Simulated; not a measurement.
# Collinear magnetic orders of EuGe3Rh

Aim: find out whether EuGe3Rh carries moments, and which collinear order costs least.

Program: an electronic-structure code. Level of theory: PBE with U = 6 eV on Eu f; plane-wave spin-polarised DFT, collinear, PAW, self-consistent single point; PAW set soft_1. Results are calculated unless marked as measured.

Most raw output is cut from this account.

In doubt: couplings from runs with rigid moments are approximate, which bears on exchange couplings and what follows from them.

### Step 1. Set-up

Symmetry: I4mm, No. 107, tetragonal system. Conventional cell: a = 4.410 Å, b = 4.410 Å, c = 10.070 Å, α = 90.00°, β = 90.00°, γ = 90.00°. Nearest to Eu lie 12 Ge at 3.23 to 3.41 Å and 5 Rh at 3.48 to 3.49 Å. Nearest to Ge lie 2 Rh at 2.44 Å and 6 Ge at 2.72 to 3.12 Å and 4 Eu at 3.29 to 3.41 Å. Nearest to Ge lie 1 Rh at 2.39 Å and 4 Ge at 2.72 Å and 4 Eu at 3.23 Å. Rh has 5 Ge at 2.39 to 2.44 Å and 5 Eu at 3.48 to 3.49 Å nearest. Farther neighbours are not listed.

### Step 2. Start 1: ferro +

The density is converged from the given moments; the state reached depends on that start.

All moments start parallel, the simplest order.

The input, input.yaml:

```yaml
crystal:
  lattice:
    - [-2.20491697, 2.20491697, 5.03500191]
    - [2.20491697, -2.20491697, 5.03500191]
    - [2.20491697, 2.20491697, -5.03500191]
  atoms:
    - { symbol: Eu, position: [0.00195683, 0.00195683, 0.0], spin: 7.0 }
    - { symbol: Ge, position: [0.24426867, 0.74426867, 0.5] }
    - { symbol: Ge, position: [0.74426867, 0.24426867, 0.5] }
    - { symbol: Ge, position: [0.58653914, 0.58653914, 0.0] }
    - { symbol: Rh, position: [0.3487667, 0.3487667, 0.0] }
magnetization:
  spin_polarized: true
kpoints:
  mp_grid: { grid: [10, 10, 10] }
hamiltonian:
  xc: pbe
  hubbard:
    sites: [{ species: Eu, l: f, u_eff: 6.0 }]
    projectors: ortho-atomic
  pseudopotentials: { kind: paw, paw: { folder: soft_1 } }
scf:
  occupations: { method: fermi_dirac, width: 0.05 }
  lower_state_search: "off"
checkpoint:
  write: ground.run
  compress: false
  write_wavefunctions: false
  write_every: 100000
```

The run is started by

```sh
$ dft run input.yaml --threads 4 --pin off --max-ram 8192MiB --backend cpu --events-out ev --progress --plain --runs-dir out
```

Run time: 40 s. Hardware: 4 threads of Arm Neoverse V2, shared host; peak memory 1.1 GiB; 2.6 min of CPU time.

Site moment by atom:

```tsv
atom	site moment (μB)
Eu1	6.89
Ge2	-0.01
Ge3	-0.01
Ge4	-0.01
Rh5	-0.03
```

The run ends ferromagnetic, with moments up to 6.89 μB.

### Step 3. Order 2, typed as antiferro q=(0,1/2,0) +−

Wavevectors q are in fractions of the reciprocal vectors of the first cell as typed.

Now an order with opposed moments, at the same cutoff and smearing.

This order needs a doubled cell of 10 atoms.

input.yaml, the sections that differ from step 2:

```yaml
crystal:
  lattice:
    - [-2.20491697, 2.20491697, 5.03500191]
    - [4.40983394, -4.40983394, 10.07000382]
    - [2.20491697, 2.20491697, -5.03500191]
  atoms:
    - { symbol: Eu, position: [0.00195683, 0.000978415, 0.0], spin: 7.0 }
    - { symbol: Eu, position: [0.00195683, 0.500978415, 0.0], spin: -7.0 }
    - { symbol: Ge, position: [0.24426867, 0.372134335, 0.5] }
    - { symbol: Ge, position: [0.24426867, 0.872134335, 0.5] }
    - { symbol: Ge, position: [0.74426867, 0.122134335, 0.5] }
    - { symbol: Ge, position: [0.74426867, 0.622134335, 0.5] }
    - { symbol: Ge, position: [0.58653914, 0.29326957, 0.0] }
    - { symbol: Ge, position: [0.58653914, 0.79326957, 0.0] }
    - { symbol: Rh, position: [0.3487667, 0.17438335, 0.0] }
    - { symbol: Rh, position: [0.3487667, 0.67438335, 0.0] }
kpoints:
  mp_grid: { grid: [10, 5, 10] }
# magnetization, hamiltonian, scf, checkpoint: as in step 2
```

Run time: 2.1 min. Hardware: 4 threads; peak memory 3.8 GiB.

Site moment by atom:

```tsv
atom	site moment (μB)
Eu1	6.90
Eu2	-6.90
Ge3	0.00
Ge4	0.00
Ge5	0.00
Ge6	0.00
Ge7	0.00
Ge8	0.00
Rh9	0.00
Rh10	0.00
```

The run ends antiferromagnetic, with moments up to 6.90 μB, 0.503 meV an atom below the first run in free energy.

### Step 4. Run 3 (antiferro q=(0,0,1/2) +−)

A self-consistent run from these starting moments shows which magnetic state they lead to.

The cell is doubled to 10 atoms to hold this order.

This run holds the same structure in another cell (b 11.845 → 5.922 Å, c 5.922 → 11.845 Å).

input.yaml, the sections that differ from step 3:

```yaml
crystal:
  lattice:
    - [-2.20491697, 2.20491697, 5.03500191]
    - [2.20491697, -2.20491697, 5.03500191]
    - [4.40983394, 4.40983394, -10.07000382]
  atoms:
    - { symbol: Eu, position: [0.00195683, 0.00195683, 0.0], spin: 7.0 }
    - { symbol: Eu, position: [0.00195683, 0.00195683, 0.5], spin: -7.0 }
    - { symbol: Ge, position: [0.24426867, 0.74426867, 0.25] }
    - { symbol: Ge, position: [0.24426867, 0.74426867, 0.75] }
    - { symbol: Ge, position: [0.74426867, 0.24426867, 0.25] }
    - { symbol: Ge, position: [0.74426867, 0.24426867, 0.75] }
    - { symbol: Ge, position: [0.58653914, 0.58653914, 0.0] }
    - { symbol: Ge, position: [0.58653914, 0.58653914, 0.5] }
    - { symbol: Rh, position: [0.3487667, 0.3487667, 0.0] }
    - { symbol: Rh, position: [0.3487667, 0.3487667, 0.5] }
kpoints:
  mp_grid: { grid: [10, 10, 5] }
# magnetization, hamiltonian, scf, checkpoint: as in step 3
```

It took 76 s on 4 threads; peak memory 2.7 GiB; 5 min of CPU time.

Site moment by atom:

```tsv
atom	site moment (μB)
Eu1	6.90
Eu2	-6.90
Ge3	0.00
Ge4	0.00
Ge5	0.00
Ge6	0.00
Ge7	0.00
Ge8	0.00
Rh9	-0.01
Rh10	0.01
```

The run ends antiferromagnetic, with moments up to 6.90 μB, 0.466 meV an atom below the first run in free energy.

### Step 5. Order 4, typed as antiferro q=(1/2,1/2,1/2) +−

This order needs a doubled cell of 10 atoms.

This run holds the same structure in another cell (a 5.922 → 11.845 Å, b 5.922 → 10.070 Å, c 11.845 → 4.410 Å, α 136.3 → 90.0°, β 136.3 → 68.1°, γ 63.5 → 31.8°).

input.yaml, the sections that differ from step 4:

```yaml
crystal:
  lattice:
    - [-4.40983394, 4.40983394, 10.07000382]
    - [0.0, 0.0, 10.07000382]
    - [0.0, 4.40983394, 0.0]
  atoms:
    - { symbol: Eu, position: [0.0, 0.00195683, 0.0], spin: 7.0 }
    - { symbol: Eu, position: [0.5, 0.00195683, 0.0], spin: -7.0 }
    - { symbol: Ge, position: [0.5, 0.74426867, 0.5] }
    - { symbol: Ge, position: [0.0, 0.74426867, 0.5] }
    - { symbol: Ge, position: [0.0, 0.24426867, 0.5] }
    - { symbol: Ge, position: [0.5, 0.24426867, 0.5] }
    - { symbol: Ge, position: [0.0, 0.58653914, 0.0] }
    - { symbol: Ge, position: [0.5, 0.58653914, 0.0] }
    - { symbol: Rh, position: [0.0, 0.3487667, 0.0] }
    - { symbol: Rh, position: [0.5, 0.3487667, 0.0] }
kpoints:
  mp_grid: { grid: [5, 10, 10] }
# magnetization, hamiltonian, scf, checkpoint: as in step 4
```

The job ended after 66 s (4 threads; peak memory 2 GiB; 4.4 min of CPU time).

The run ends antiferromagnetic, with moments up to 6.90 μB, 0.530 meV an atom below the first run in free energy.

### Step 6. The states side by side

Lowest of the starts tried; no proof of the ground state. Ranking, by row:

```tsv
typed order	final state	order kept	energy over the lowest (meV an atom)	energy (meV a magnetic atom)	largest moment (μB)	net moment (μB a cell)	atoms
antiferro q=(1/2,1/2,1/2) +-	antiferromagnetic	yes	0	0	6.9	0	10
antiferro q=(0,1/2,0) +-	antiferromagnetic	yes	0.027	0.137	6.901	0	10
antiferro q=(0,0,1/2) +-	antiferromagnetic	yes	0.064	0.32	6.902	0	10
ferro +	ferromagnetic	yes	0.53	2.651	6.894	6.972	5
```

### Step 7. Against a Heisenberg model

Couplings from a run on the lowest state (rigid moments), the nearest shells, then any above a tenth of the largest J:

```tsv
pair	distance (Å)	mean J (meV)	range within the shell (meV)
Eu–Eu	4.41	-0.00938	0
Eu–Eu	5.92	-0.0539	0
Eu–Eu	6.24	-0.0839	0
Eu–Eu	8.60	-0.0504	0
Eu–Eu	8.82	0.00949	0
Eu–Eu	9.86	-0.0120	0
Eu–Eu	10.07	0.0387	0
Eu–Eu	10.62	-0.0179	0
```

With E = −Σ J e·e over ordered pairs, summed pair by pair out to 10.99 Å, the orders cost (meV a magnetic atom):

```tsv
typed order	self-consistent	from the couplings
antiferro q=(1/2,1/2,1/2) +-	0.0	0.0
antiferro q=(0,1/2,0) +-	0.1	0.6
antiferro q=(0,0,1/2) +-	0.3	0.9
ferro +	2.7	2.8
```

### Step 8. Results

| Property | Result |
| --- | --- |
| lowest state found | antiferromagnetic (typed antiferro q=(1/2,1/2,1/2) +−) |
| largest site moment in that state | 6.90 μB |
| net moment a cell in that state | 0 μB |
| next state | antiferromagnetic, 0.137 meV a magnetic atom higher |

In words: Of the runs that finished, the antiferromagnetic state from the start «antiferro q=(1/2,1/2,1/2) +−» lies lowest, with moments up to 6.90 μB, 0.14 meV a magnetic atom below the next, another antiferromagnetic state. The two lowest states lie so close that the mesh, the functional or spin–orbit coupling could swap them. The moments on Eu change by no more than 1 % between the orders, so they keep their size. A coupling run on the lowest state with moments reads a negative rotation (-0.34 meV a cell at q = (0.17, 0.17, 0.00) of its cell, a point of a coarse mesh), so another order, collinear or not, may lie lower; for orders in the ranking the self-consistent energies outweigh this reading. The couplings rank the orders as the self-consistent runs do; the largest miss is 0.614 meV, on an order at 0.320 meV.

**Limits.** Only free energies at a smearing of 0.05 eV are compared; with states at the Fermi level the differences shift at zero width. Only 4 distinct end states were reached, which is no proof of the ground state: further patterns and wavevectors are not in the ranking. The cell is a computed entry of a database, at its computed volume; whether it is the phase that this substance takes at low temperature was not checked, so the results belong to this structure alone. The program's own search for lower states was off in the run that this rests on. The 4f shell is half filled, so it carries no orbital moment to first order.

[Logs and program files are shortened in this print: banners, set-up blocks, solver, clock and traceback lines can be left out without a mark of their own.]

[Logs are printed without paths, hosts, clocks, repeated set-up lines and the standing remarks that a program may print on its own settings, such as how far it seeks lower states.]

[Hosts, paths, dates, database ids (printed as entryN), source tags and the programs' standing remarks are cut or masked in the printed files.]

[Where a cell is said to come from a database of computed structures, the database is the Materials Project.]
